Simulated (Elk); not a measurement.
# Does SrFeO3 carry moments in Elk?

Aim: find out whether SrFeO3 carries moments when they start parallel, and what they gain.

Calculated with Elk 11.2.3 (patched build); PBE with U = 5.40 eV, J = 0.90 eV on Fe d; all-electron APW+lo, Dirac cores, scalar-relativistic bands.

**What experiment says.**

“Neutron diffraction study of spin and charge ordering in SrFeO(3-delta)” (2012, arxiv:1207.0921) reports for SrFeO3, cubic perovskite, by single-crystal neutron diffraction (floating-zone crystal annealed at 5 kbar oxygen, 2 K): moment (ordered Fe4+ moment in helical phase I) 2.96 ± 0.012 μB.

## Step 1: Starting point

It takes space group Pm-3m (No. 221, cubic). The conventional cell has a = 3.829 Å, b = 3.829 Å, c = 3.829 Å, α = 90.00°, β = 90.00°, γ = 90.00°. Sr has 12 O at 2.71 Å nearest. Fe has 6 O at 1.91 Å nearest. O has 2 Fe at 1.91 Å and 4 Sr at 2.71 Å nearest. Farther neighbours and most contacts between anions are not listed.

The cell comes from a database of computed structures and need not be the stable phase.

## Step 2: Order 1, typed as ferro +

Parallel moments need no larger cell; this start tests for a ferromagnetic state only. A Hubbard term is added for the open shell, at a value in common use.

The last three numbers of an atom's line are a seed field in its sphere. It points against the wanted moment and shrinks by the factor reducebf each loop.

The input, elk.in:

```
tasks
  0

xctype
  20

reducebf
  0.6

epsengy
  1e-05

maxscl
  100

rgkmax
  7.0

nempty
  12

swidth
  0.003

lmaxi
  3

spinpol
  .true.

sppath
  './'

avec
  7.23540945153 0.00000000000 0.00000000000
  0.00000000000 7.23540945153 0.00000000000
  0.00000000000 0.00000000000 7.23540945153

atoms
  3
  'Sr.in'
  1
  0.0000000000 0.0000000000 0.0000000000   0.000000 0.000000 0.000000
  'Fe.in'
  1
  0.5000000000 0.5000000000 0.5000000000   0.000000 0.000000 -0.600000
  'O.in'
  3
  0.0000000000 0.5000000000 0.5000000000   0.000000 0.000000 0.000000
  0.5000000000 0.0000000000 0.5000000000   0.000000 0.000000 0.000000
  0.5000000000 0.5000000000 0.0000000000   0.000000 0.000000 0.000000

ngridk
  6 6 6

dft+u
  1 1
  2 2 0.198446 0.033074
```

Command:

```bash
$ OMP_NUM_THREADS=4 elk
```

Numbers of over 12 decimals in the logs are rounded to 6 here.

The program printed:

```text
Warning(gndstate): forces or DFT+U at lmaxo under 8 : 6
  [figures from our tests cut]: type lmaxo 8 and lmaxapw 10

--- INFO.OUT ---
┌─────────────────────────┐
│ Elk code version 11.2.3 │
└─────────────────────────┘

All units are atomic (Hartree, Bohr, etc.)

┌─────────────────────────────────────────────────┐
│ Ground-state run starting from atomic densities │
└─────────────────────────────────────────────────┘

Lattice vectors :
   7.235409452       0.000000000       0.000000000
   0.000000000       7.235409452       0.000000000
   0.000000000       0.000000000       7.235409452

Reciprocal lattice vectors :
  0.8683938828       0.000000000       0.000000000
   0.000000000      0.8683938828       0.000000000
   0.000000000       0.000000000      0.8683938828

Unit cell volume      :    378.7820050
Brillouin zone volume :   0.6548627183

Muffin-tin inner radius fraction :   0.1000000000E-01

Nuclei treated as point charges

Species : 1 (Sr)
 parameters loaded from : Sr.in
 name : strontium
 nuclear charge    :   -38.00000000
 electronic charge :    38.00000000
 atomic mass :    159721.4892
 muffin-tin radius :    2.600000000
 number of radial points in muffin-tin :   1193
 inner part over the whole radius :   0.9909106339E-02
 number on inner part of muffin-tin    :    847
 approximate nuclear radius :   0.8067967193E-04
 number of mesh points to nuclear radius :    415
 atomic positions (lattice), magnetic fields (Cartesian) :
  1 :   0.00000000  0.00000000  0.00000000    0.00000000  0.00000000  0.00000000

Species : 2 (Fe)
 parameters loaded from : Fe.in
 name : iron
 nuclear charge    :   -26.00000000
 electronic charge :    26.00000000
 atomic mass :    101799.2075
 muffin-tin radius :    2.038688415
 number of radial points in muffin-tin :    993
 inner part over the whole radius :   0.9910363824E-02
 number on inner part of muffin-tin    :    697
 approximate nuclear radius :   0.7160107270E-04
 number of mesh points to nuclear radius :    335
 atomic positions (lattice), magnetic fields (Cartesian) :
  1 :   0.50000000  0.50000000  0.50000000    0.00000000  0.00000000 -0.60000000

Species : 3 (O)
 parameters loaded from : O.in
 name : oxygen
 nuclear charge    :   -8.000000000
 electronic charge :    8.000000000
 atomic mass :    29165.12205
 muffin-tin radius :    1.529016311
 number of radial points in muffin-tin :    593
 inner part over the whole radius :   0.9975473927E-02
 number on inner part of muffin-tin    :    406
 approximate nuclear radius :   0.5115538663E-04
 number of mesh points to nuclear radius :    175
 atomic positions (lattice), magnetic fields (Cartesian) :
  1 :   0.00000000  0.50000000  0.50000000    0.00000000  0.00000000  0.00000000
  2 :   0.50000000  0.00000000  0.50000000    0.00000000  0.00000000  0.00000000
  3 :   0.50000000  0.50000000  0.00000000    0.00000000  0.00000000  0.00000000

Total number of atoms per unit cell :    5
Total muffin-tin volume :    154.0357206
 ratio of muffin-tin to unit cell volume :   0.4066606083

Spin treatment :
 spin-polarised
 global magnetic field (Cartesian) :    0.000000000       0.000000000       0.000000000
 collinear magnetisation in z-direction

Number of Bravais lattice symmetries :   48
Number of crystal symmetries         :   48
Crystal has inversion symmetry
Real symmetric eigensolver will be used

k-point grid :      6     6     6
k-point offset :    0.000000000       0.000000000       0.000000000
k-point set is reduced with full crystal symmetry group
Total number of k-points :       20

Muffin-tin radius times maximum |G+k| :    7.000000000
 using average radius
Maximum |G+k| for APW functions       :    3.793734710
Maximum (1/2)|G+k|²                   :    7.196211524
Maximum |G| for potential and density :    12.00000000
Constant for pseudocharge density :    8
 order of it for each species :   15  15  15
 order of it for pair densities of each species (exact exchange by exxq0 0: 15) :   15  12   5
Radial integration step length :    1

G-vector grid sizes :     28    28    28
Number of G-vectors :    11067

Maximum angular momentum used for
 APW functions            :    8
 outer part of muffin-tin :    6
 inner part of muffin-tin :    3

Total nuclear charge    :   -88.00000000
Total core charge       :    44.00000000
Total valence charge    :    44.00000000
Total excess charge     :    0.000000000
Total electronic charge :    88.00000000

Effective Wigner radius, rₛ :    1.009111957

Number of empty states         :     60
Total number of valence states :    166
Total number of core states    :     44

Third-order local-orbitals added for an l without core states : T
Total number of local-orbitals :     55

Exchange-correlation functional :     20     0     0
 Perdew-Burke-Ernzerhof, Phys. Rev. Lett. 77, 3865 (1996)
 gradient requirement :    1
 generalised gradient approximation (GGA)

DFT+U calculation
 fully localised limit (FLL)
 see Phys. Rev. B 52, R5467 (1995)
 species : 2 (Fe), l = 2, U =   0.19844600, J =   0.03307400

Smearing type :    3
 Fermi-Dirac
Smearing width :   0.3000000000E-02
Effective electronic temperature (K) :    947.3250744

Mixing type :    3
 Broyden mixing, J. Phys. A: Math. Gen. 17, L317 (1984)

Kohn-Sham potential initialised from atomic data

┌──────────────────────────────┐
│ Self-consistent loop started │
└──────────────────────────────┘

┌─────────────────┐
│ Loop number : 1 │
└─────────────────┘

Energies :
 Fermi                       :     0.172789
 sum of occupied eigenvalues :     -2727.6993009289
 electron kinetic            :      4785.9716462582
 core electron kinetic       :      4553.6182051186
 Coulomb                     :     -9278.2985810321
 Coulomb potential           :     -7274.7581754246
 nuclear-nuclear             :     -659.97597515106
 electron-nuclear            :     -9977.5458914936
 Hartree                     :      1359.2232856126
 Madelung                    :     -5640.9194933198
 xc potential                :     -238.73517504541
 xc effective B-field        :    -0.240853
 external B-field            :      0.000000
 exchange                    :     -182.89756455310
 correlation                 :     -3.907298
 DFT+U                       :     0.266087
 electron entropic           :    -0.12658925273447E-02
 total energy                :     -4678.8669764492
 (external B-field energy excluded from total)

Density of states at Fermi energy :    44.11541927
 (states/Hartree/unit cell)

Estimated indirect band gap :   0.7445146014E-02
 from k-point 4 to k-point 14
Estimated direct band gap   :   0.1097829255E-01
 at k-point 3

Charges :
 core                        :    44.00000000
[...]
atom 3                    :   0.5812035760E-01
 total in muffin-tins        :    3.449201792
 total moment                :    3.666320178

┌─────────────────┐
│ Loop number : 2 │
└─────────────────┘

Energies :
 Fermi                       :     0.175115
 sum of occupied eigenvalues :     -2727.8990806738
 electron kinetic            :      4782.6165977089
 core electron kinetic       :      4551.1910475907
 Coulomb                     :     -9278.7840569253
 Coulomb potential           :     -7274.7986562367
 nuclear-nuclear             :     -659.97597515106
 electron-nuclear            :     -9978.4701988998
 Hartree                     :      1359.6621171255
 Madelung                    :     -5641.3847288070
 xc potential                :     -235.14824753564
 xc effective B-field        :    -0.304261
 external B-field            :      0.000000
 exchange                    :     -182.98693120912
 correlation                 :     -3.903271
 DFT+U                       :     0.282903
 electron entropic           :    -0.43751757037353E-03
 total energy                :     -4682.7751954725
 (external B-field energy excluded from total)

Density of states at Fermi energy :    13.57994534
 (states/Hartree/unit cell)

Estimated indirect band gap :   0.9675400101E-02
 from k-point 16 to k-point 4
Estimated direct band gap   :   0.3598866308E-01
 at k-point 12

Charges :
 core                        :    44.00000000
 valence                     :    44.00000000
 interstitial                :    6.878837885
 muffin-tins (core leakage)
  species : 1 (Sr)
   atom 1                    :    35.92502731     (  0.2925692268E-04)
  species : 2 (Fe)
   atom 1                    :    22.90636971     ( -0.2164177193E-06)
  species : 3 (O)
   atom 1                    :    7.429921699     ( -0.9052974370E-08)
   atom 2                    :    7.429921699     ( -0.9052974370E-08)
   atom 3                    :    7.429921699     ( -0.9052974370E-08)
 total in muffin-tins        :    81.12116212
 total calculated charge     :    87.99952852
 total charge                :    88.00000000
 error                       :   0.4714750422E-03

Moments :
 interstitial                :   0.2137055810
 muffin-tins
  species : 1 (Sr)
   atom 1                    :   0.4451883743E-02
  species : 2 (Fe)
   atom 1                    :    3.675374406
  species : 3 (O)
   atom 1                    :   0.3546160122E-01
   atom 2                    :   0.3546160122E-01
   atom 3                    :   0.3546160122E-01
 total in muffin-tins        :    3.786211094
 total moment                :    3.999916675

RMS change in Kohn-Sham potential (target) :    2.913169132     (  0.1000000000E-05)
Absolute change in total energy (target)   :    3.908219023     (  0.1000000000E-04)

[... loops 3 to 22 left out ...]

┌──────────────────┐
│ Loop number : 23 │
└──────────────────┘

Energies :
 Fermi                       :     0.251978
 sum of occupied eigenvalues :     -2717.9605343165
 electron kinetic            :      4790.8547225779
 core electron kinetic       :      4552.9565260928
 Coulomb                     :     -9282.7132493205
 Coulomb potential           :     -7265.9519034327
 nuclear-nuclear             :     -659.97597515106
 electron-nuclear            :     -9994.9918871337
 Hartree                     :      1372.2546129643
 Madelung                    :     -5649.7372976041
 xc potential                :     -242.56071181774
 xc effective B-field        :    -0.302641
 external B-field            :      0.000000
 exchange                    :     -183.00866568482
 correlation                 :     -3.927702
 DFT+U                       :     0.353757
 electron entropic           :    -0.55173816036214E-03
 total energy                :     -4678.4416885788
 (external B-field energy excluded from total)

Density of states at Fermi energy :    15.32520911
 (states/Hartree/unit cell)

Estimated indirect band gap :   0.8970658041E-02
 from k-point 20 to k-point 6
Estimated direct band gap   :   0.2958706789E-01
 at k-point 12

Charges :
 core                        :    44.00000000
 valence                     :    44.00000000
 interstitial                :    7.193904937
 muffin-tins (core leakage)
  species : 1 (Sr)
   atom 1                    :    36.03329129     (  0.2842346150E-04)
  species : 2 (Fe)
   atom 1                    :    23.95523286     ( -0.2164204052E-06)
  species : 3 (O)
   atom 1                    :    6.939190304     ( -0.2375195596E-08)
   atom 2                    :    6.939190304     ( -0.2375195596E-08)
   atom 3                    :    6.939190304     ( -0.2375195596E-08)
 total in muffin-tins        :    80.80609506
 total calculated charge     :    87.99968323
 total charge                :    88.00000000
 error                       :   0.3167700971E-03

Moments :
 interstitial                :   0.1446876047
 muffin-tins
  species : 1 (Sr)
   atom 1                    :   0.7830192272E-02
  species : 2 (Fe)
   atom 1                    :    3.696373464
  species : 3 (O)
   atom 1                    :   0.7382847076E-01
   atom 2                    :   0.7382847076E-01
   atom 3                    :   0.7382847076E-01
 total in muffin-tins        :    3.925689069
 total moment                :    4.070376674

RMS change in Kohn-Sham potential (target) :   0.5893289821E-06 (  0.1000000000E-05)
Absolute change in total energy (target)   :   0.5226191206E-05 (  0.1000000000E-04)

Convergence targets achieved

┌──────────────────┐
│ Loop number : 24 │
└──────────────────┘

Energies :
 Fermi                       :     0.251978
 sum of occupied eigenvalues :     -2717.9605438864
 electron kinetic            :      4790.8547281287
 core electron kinetic       :      4552.9565215180
 Coulomb                     :     -9282.7132639415
 Coulomb potential           :     -7265.9518952096
 nuclear-nuclear             :     -659.97597515106
 electron-nuclear            :     -9994.9919248652
 Hartree                     :      1372.2546360748
 Madelung                    :     -5649.7373163367
 xc potential                :     -242.56073687322
 xc effective B-field        :    -0.302640
 external B-field            :      0.000000
 exchange                    :     -183.00866627782
 correlation                 :     -3.927702
 DFT+U                       :     0.353757
 electron entropic           :    -0.55173790176982E-03
 total energy                :     -4678.4416983916
 (external B-field energy excluded from total)

Density of states at Fermi energy :    15.32516252
 (states/Hartree/unit cell)

Estimated indirect band gap :   0.8970872522E-02
 from k-point 20 to k-point 6
Estimated direct band gap   :   0.2958708886E-01
 at k-point 12

Charges :
 core                        :    44.00000000
 valence                     :    44.00000000
 interstitial                :    7.193904370
 muffin-tins (core leakage)
  species : 1 (Sr)
   atom 1                    :    36.03329124     (  0.2842346304E-04)
  species : 2 (Fe)
   atom 1                    :    23.95523432     ( -0.2164206130E-06)
  species : 3 (O)
   atom 1                    :    6.939190023     ( -0.2375478481E-08)
   atom 2                    :    6.939190023     ( -0.2375478481E-08)
   atom 3                    :    6.939190023     ( -0.2375478481E-08)
 total in muffin-tins        :    80.80609563
 total calculated charge     :    87.99968323
 total charge                :    88.00000000
 error                       :   0.3167698795E-03

Moments :
 interstitial                :   0.1446887758
 muffin-tins
  species : 1 (Sr)
   atom 1                    :   0.7830380114E-02
  species : 2 (Fe)
   atom 1                    :    3.696368097
  species : 3 (O)
   atom 1                    :   0.7382926957E-01
   atom 2                    :   0.7382926957E-01
   atom 3                    :   0.7382926957E-01
 total in muffin-tins        :    3.925686285
 total moment                :    4.070375061

┌──────────────────────────────┐
│ Self-consistent loop stopped │
└──────────────────────────────┘

Warning : forces or DFT+U at lmaxo under 8 : 6

Wrote STATE.OUT
```

Elapsed: 2.4 min, on 4 threads of Arm Neoverse V2, shared host; peak memory 0.4 GiB.

Spin moment in the muffin-tin sphere by atom:

| atom | spin moment in the muffin-tin sphere (μB) |
| --- | --- |
| Sr1 | 0.01 |
| Fe2 | 3.70 |
| O3 | 0.07 |
| O4 | 0.07 |
| O5 | 0.07 |

Numbers from this step:

* density of states at the Fermi level: 0.5632 states/eV/cell
* moment between the spheres: 0.1447 μB
* magnetization: 4.070 μB
* final state: ferromagnetic

After 24 cycles the largest moment stands at 3.70 μB.

(Continued in part 2 of 2.)

[Logs and program files are shortened in this print: banners, set-up blocks, solver, clock and traceback lines can be left out without a mark of their own.]

[Logs are printed without paths, hosts, clocks, repeated set-up lines and the standing remarks that a program may print on its own settings, such as how far it seeks lower states.]

[Hosts, paths, dates, database ids (printed as entryN), source tags and the programs' standing remarks are cut or masked in the printed files.]

[Where a cell is said to come from a database of computed structures, the database is the Materials Project.]
